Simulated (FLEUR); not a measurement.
# Collinear magnetic orders of FeSb with FLEUR, part 3 of 4

Wanted: the moments of FeSb and the energy of each order that was tried.

FLEUR MaX-R8.1; PBE; all-electron FLAPW, Dirac cores, scalar-relativistic bands.

So far, largest spin moment in the muffin-tin sphere (μB): step 2 (start 1: ferro ++) 1.64; step 5 (run 4 (antiferro q=(0,1/2,0) +-+-)) 1.84; step 6 (run 5 (antiferro +-)) 1.17.

The database entry behind the starting cell differs from later determinations by our own check (0.1 to 0.3 % short, probably kX units), so it need not match the best structure at ambient conditions.

## (7) Run 6 (antiferro q=(0,0,1/2) +-+-)

Another pattern of signs weighs the neighbour shells otherwise.

The cell is doubled to 8 atoms to hold this order. The mesh is halved along the doubled vector, so that both cells sample the same points. The k list default-1 (kpts.xml, not shown) is a Γ-centred 10×10×4 mesh.

Input file inp.xml:

```
<?xml version="1.0" encoding="UTF-8" standalone="no"?>
<fleurInput fleurInputVersion="0.39">
   <comment>
      FeSb
   </comment>
   <calculationSetup>
      <cutoffs Kmax="3.6" Gmax="10.8" GmaxXC="10.8" numbands="0"/>
      <scfLoop itmax="90" minDistance="0.00002" maxIterBroyd="15" imix="Anderson" alpha="0.05" precondParam="0.0" spinf="2.0" sdNocoIR="T"/>
      <coreElectrons ctail="T" frcor="F" kcrel="0" coretail_lmax="0"/>
      <xcFunctional name="pbe" relativisticCorrections="F"/>
      <magnetism jspins="2"/>
      <soc l_soc="F" theta="0.0" phi="0.0" spav="F"/>
      <expertModes spex="0" secvar="F"/>
      <geometryOptimization l_f="F" forcealpha="1.0" forcemix="BFGS" epsdisp="0.00001" epsforce="0.00001"/>
      <ldaU l_linMix="F" mixParam="0.05" spinf="1.0"/>
   </calculationSetup>
   <cell>
      <bzIntegration valenceElectrons="124.0" mode="hist" fermiSmearingEnergy="0.00367493">
         <kPointListSelection listName="default-1"/>
         <xi:include xmlns:xi="http://www.w3.org/2001/XInclude" href="kpts.xml"> </xi:include>
      </bzIntegration>
      <xi:include xmlns:xi="http://www.w3.org/2001/XInclude" href="sym.xml"> </xi:include>
      <bulkLattice scale="1.0">
         <bravaisMatrix>
            <row-1>    7.6722880659137935     0.0000000000000000     0.0000000000000000</row-1>
            <row-2>   -3.8361440329568968     6.6443963702294768     0.0000000000000000</row-2>
            <row-3>    0.0000000000000000     0.0000000000000000    19.3885900383959999</row-3>
         </bravaisMatrix>
      </bulkLattice>
   </cell>
   <atomSpecies>
      <species name="Iron (Fe) 2.800" element="Fe" atomicNumber="26">
         <mtSphere radius="2.36" gridPoints="781" logIncrement="0.016"/>
         <atomicCutoffs lmax="8" lnonsphr="6"/>
         <electronConfig flipSpins="F">
            <coreConfig>(1s1/2) (2s1/2) (2p1/2) (2p3/2)</coreConfig>
            <valenceConfig>(3s1/2) (3p1/2) (3p3/2) (4s1/2) (3d3/2) (3d5/2)</valenceConfig>
            <stateOccupation state="(3d3/2)" spinUp="1.4" spinDown="1.0"/>
            <stateOccupation state="(3d5/2)" spinUp="3.0" spinDown="0.6"/>
         </electronConfig>
         <energyParameters s="4" p="4" d="3" f="4"/>
         <lo type="SCLO" l="0" n="3" eDeriv="0"/>
         <lo type="SCLO" l="1" n="3" eDeriv="0"/>
      </species>
      <species name="Iron (Fe) -2.800" element="Fe" atomicNumber="26">
         <mtSphere radius="2.36" gridPoints="781" logIncrement="0.016"/>
         <atomicCutoffs lmax="8" lnonsphr="6"/>
         <electronConfig flipSpins="F">
            <coreConfig>(1s1/2) (2s1/2) (2p1/2) (2p3/2)</coreConfig>
            <valenceConfig>(3s1/2) (3p1/2) (3p3/2) (4s1/2) (3d3/2) (3d5/2)</valenceConfig>
            <stateOccupation state="(3d3/2)" spinUp="1.0" spinDown="1.4"/>
            <stateOccupation state="(3d5/2)" spinUp="0.6" spinDown="3.0"/>
         </electronConfig>
         <energyParameters s="4" p="4" d="3" f="4"/>
         <lo type="SCLO" l="0" n="3" eDeriv="0"/>
         <lo type="SCLO" l="1" n="3" eDeriv="0"/>
      </species>
      <species name="Antimony (Sb)" element="Sb" atomicNumber="51">
         <mtSphere radius="2.56" gridPoints="847" logIncrement="0.015"/>
         <atomicCutoffs lmax="10" lnonsphr="8"/>
         <electronConfig flipSpins="F">
            <coreConfig>(1s1/2) (2s1/2) (2p1/2) (2p3/2) (3s1/2) (3p1/2) (3p3/2) (4s1/2) (3d3/2) (3d5/2) (4p1/2) (4p3/2)</coreConfig>
            <valenceConfig>(5s1/2) (4d3/2) (4d5/2) (5p1/2) (5p3/2)</valenceConfig>
            <stateOccupation state="(5p1/2)" spinUp="0.500000" spinDown="0.500000"/>
            <stateOccupation state="(5p3/2)" spinUp="1.000000" spinDown="1.000000"/>
         </electronConfig>
         <energyParameters s="5" p="5" d="5" f="4"/>
         <lo type="SCLO" l="2" n="4" eDeriv="0"/>
      </species>
   </atomSpecies>
   <atomGroups>
      <atomGroup species="Iron (Fe) 2.800">
         <relPos label="                   1">.0000000000 .0000000000 .0000000000</relPos>
         <relPos label="                   3">.0000000000 .0000000000 1.000/4.000</relPos>
         <force calculate="T" relaxXYZ="TTT"/>
      </atomGroup>
      <atomGroup species="Iron (Fe) -2.800">
         <relPos label="                   2">.0000000000 .0000000000 1.000/2.000</relPos>
         <relPos label="                   4">.0000000000 .0000000000 -1.000/4.000</relPos>
         <force calculate="T" relaxXYZ="TTT"/>
      </atomGroup>
      <atomGroup species="Antimony (Sb)">
         <relPos label="                   5">1.000/3.000 -1.000/3.000 1.000/8.000</relPos>
         <force calculate="T" relaxXYZ="TTT"/>
      </atomGroup>
      <atomGroup species="Antimony (Sb)">
         <relPos label="                   6">1.000/3.000 -1.000/3.000 -3.000/8.000</relPos>
         <force calculate="T" relaxXYZ="TTT"/>
      </atomGroup>
      <atomGroup species="Antimony (Sb)">
         <relPos label="                   7">-1.000/3.000 1.000/3.000 3.000/8.000</relPos>
         <relPos label="                   8">-1.000/3.000 1.000/3.000 -1.000/8.000</relPos>
         <force calculate="T" relaxXYZ="TTT"/>
      </atomGroup>
   </atomGroups>
   <output dos="F" band="F" slice="F">
      <bandDOS minEnergy="-.5*Htr" maxEnergy="0.5*Htr" sigma="0.015" storeEVData="T"/>
      <plotting iplot="0" polar="F">
         <plot TwoD="T" vec1="  1.0  0.0  0.0" vec2="  0.0  1.0  0.0" vec3="  0.0  0.0  1.0" zero="  0.0  0.0  0.0" file="plot"/>
      </plotting>
      <moessbauerParams electricFieldGradient="F" isomerShift="F" coreHyperfine="F" valenceHyperfine="F"/>
   </output>
</fleurInput>
```

Input file crystal.txt:

```
FeSb
&input film=F cartesian=F /
4.06000000002  0.00000000000  0.00000000000
-2.03000000001  3.51606313938  0.00000000000
0.00000000000  0.00000000000  10.26000000000
1.8897261246
1.0 1.0 1.0

8
26 0.00000000000  0.00000000000  0.00000000000 : 2.800
26 0.00000000000  0.00000000000  0.50000000000 : -2.800
26 0.00000000000  0.00000000000  0.25000000000 : 2.800
26 0.00000000000  0.00000000000  0.75000000000 : -2.800
51 0.33333333333  0.66666666667  0.12500000000
51 0.33333333333  0.66666666667  0.62500000000
51 0.66666666667  0.33333333333  0.37500000000
51 0.66666666667  0.33333333333  0.87500000000

&kpt div1=10 div2=10 div3=4 gamma=T /
```

Started as:

```console
$ OMP_NUM_THREADS=1 inpgen -f crystal.txt > inpgen.log  # inp.xml is then edited as shown
$ OMP_NUM_THREADS=1 mpirun -n 8 fleur_MPI > fleur.log
```

Output:

```text
[banner, memory and clock lines left out]
Welcome to FLEUR        (www.flapw.de)
      MaX-Release 8.1          (www.max-centre.eu)

 ========== k-point set info ==========
 Selected k-point list: default-1
 k-point list type: mesh
 0 x 0 x 0
 Number of k points: 48

 [... set-up left out ...]
 Iteration:     1   Distance:      18.17143072 me/bohr^3
 Iteration:     2   Distance:      14.49398040 me/bohr^3
 Iteration:     3   Distance:      10.41374360 me/bohr^3
 Iteration:     4   Distance:       6.94925710 me/bohr^3
 Iteration:     5   Distance:       3.89781072 me/bohr^3
[...]
<sumOfEigenvalues value="   -18625.8746531385">
               <coreElectrons value="-18546.7619522664"/>
               <valenceElectrons value="-79.1127008721"/>
            </sumOfEigenvalues>
         [... left out ...]
            <freeEnergy value="-31025.7681605650"/>
            <extrapolationTo0K value="-31025.7624897368"/>
         </totalEnergy>
         <densityConvergence units="me/bohr^3">
            <chargeDensity spin="1" distance="0.0000068435"/>
            <chargeDensity spin="2" distance="0.0000081375"/>
            <overallChargeDensity distance="0.0000099456"/>
            <spinDensity distance="0.0000112778"/>
         </densityConvergence>
      </iteration>
```

It took 5.7 min on 8 MPI ranks of Intel Xeon 6975P-C (Granite Rapids), shared host; peak memory 1.1 GiB.

This step gave:

```yaml
free_energy: -844254.1610 eV
program_s_band_gap_on_this_mesh_in_a_metal_only_a_level_spacing: 3.81e-8 eV
magnetization: 0 μB
final_state: antiferromagnetic
largest_moment: 1.628 μB
```

It lies 53.4 meV a seeded atom over the first start, and its largest moment is 1.63 μB against 1.64 μB.

## (8) The states side by side

Free energies are divided by the number of seeded atoms, so that cells of unlike size compare. Wavevectors q in the names are fractions of the primitive cell's reciprocal vectors.

Orders:

```
                     start                                  final state  typed order kept  energy over the lowest (meV a seeded atom)  largest sphere moment (μB)  net moment (μB a primitive cell)  mesh matched  CPU time (s)
                  ferro ++  ferromagnetic, with opposed induced moments               yes                                       47.17                       1.636                             2.998           yes         414.1
antiferro q=(0,1/2,0) +-+-                            antiferromagnetic               yes                                           0                       1.839                                 0           yes          4318
              antiferro +-                            antiferromagnetic               yes                                       197.1                       1.171                                 0           yes         888.7
antiferro q=(0,0,1/2) +-+-                            antiferromagnetic               yes                                       100.5                       1.628                                 0           yes          2726
```

(Continued in part 4 of 4.)

[Logs and program files are shortened in this print: banners, set-up blocks, solver, clock and traceback lines can be left out without a mark of their own.]

[Logs are printed without paths, hosts, clocks, repeated set-up lines and the standing remarks that a program may print on its own settings, such as how far it seeks lower states.]

[Hosts, paths, dates, database ids (printed as entryN), source tags and the programs' standing remarks are cut or masked in the printed files.]

[Where a cell is said to come from a database of computed structures, the database is the Materials Project.]
